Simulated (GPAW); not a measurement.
Two runs on Ga2O3 (C2/m).

```xyz
10
Lattice="6.1070 -1.5185 0.0000 6.1070 1.5185 0.0000 -1.3860 0.0000 5.6300" Properties=species:S:1:pos:R:3 pbc="T T T"
Ga    0.0041    0.0000    4.4736
Ga   10.8240    0.0000    1.1564
Ga    7.6096    0.0000    1.7679
Ga    3.2184    0.0000    3.8621
O     1.8570    0.0000    0.6182
O     8.9710    0.0000    5.0118
O     1.3361    0.0000    3.1708
O     9.4919    0.0000    2.4592
O     5.7013    0.0000    1.4447
O     5.1267    0.0000    4.1853
```

The cell and positions come from the Crystallography Open Database and are kept as given unless a step says otherwise.

The first (GPAW, G0W0 on PBE, PAW, 4×4×2 mesh, 311 bands, screening to 120 eV, Godby-Needs plasmon pole) moved the gap on the mesh from 2.43 eV to 4.52 eV.

Question: What gap does the second give (GPAW, one-shot HSE06 on PBE, PAW, 4×4×2 mesh, static)?

4.17 eV, that is −0.34 eV from the first. A hybrid holds a fixed share of exchange, and no screening is computed.

The 4×4×2 mesh is coarse for this cell, which bears on the long-range parts of exchange and screening.

Wall times in the study that this comes from, which may hold more runs than are used here (GPAW, Ga2O3, 10 atoms, cutoff 600 eV), all on 12 MPI ranks of Intel Xeon 6975P-C (Granite Rapids), shared host:

| run | level | k-mesh | bands | screening cutoff | frequencies | wall time |
| --- | --- | --- | --- | --- | --- | --- |
| SCF | PBE | 8×8×4 | – | – | – | 32 s |
| states at fixed density | PBE | 4×4×2 | 680 | – | – | 74 s |
| G0W0 | PBE | 4×4×2 | 311 | 120 eV | plasmon pole | 4.1 min |
| hybrid levels | HSE06 on PBE | 4×4×2 | – | – | – | 5.7 s |

Each time is that of one step. Some steps read the files of earlier runs, which need not all be listed here.

[Paths, hosts, dates, memory and timing lines, banners, echoed tables and standing remarks are left out of the program output.]

[Logs are printed without paths, hosts, clocks, repeated set-up lines and the standing remarks that a program may print on its own settings, such as how far it seeks lower states.]

[Runs of the session that timed out or met a known fault of the program may be left out.]

[Hosts, paths, dates, database ids (printed as entryN), source tags and the programs' standing remarks are cut or masked in the printed files.]
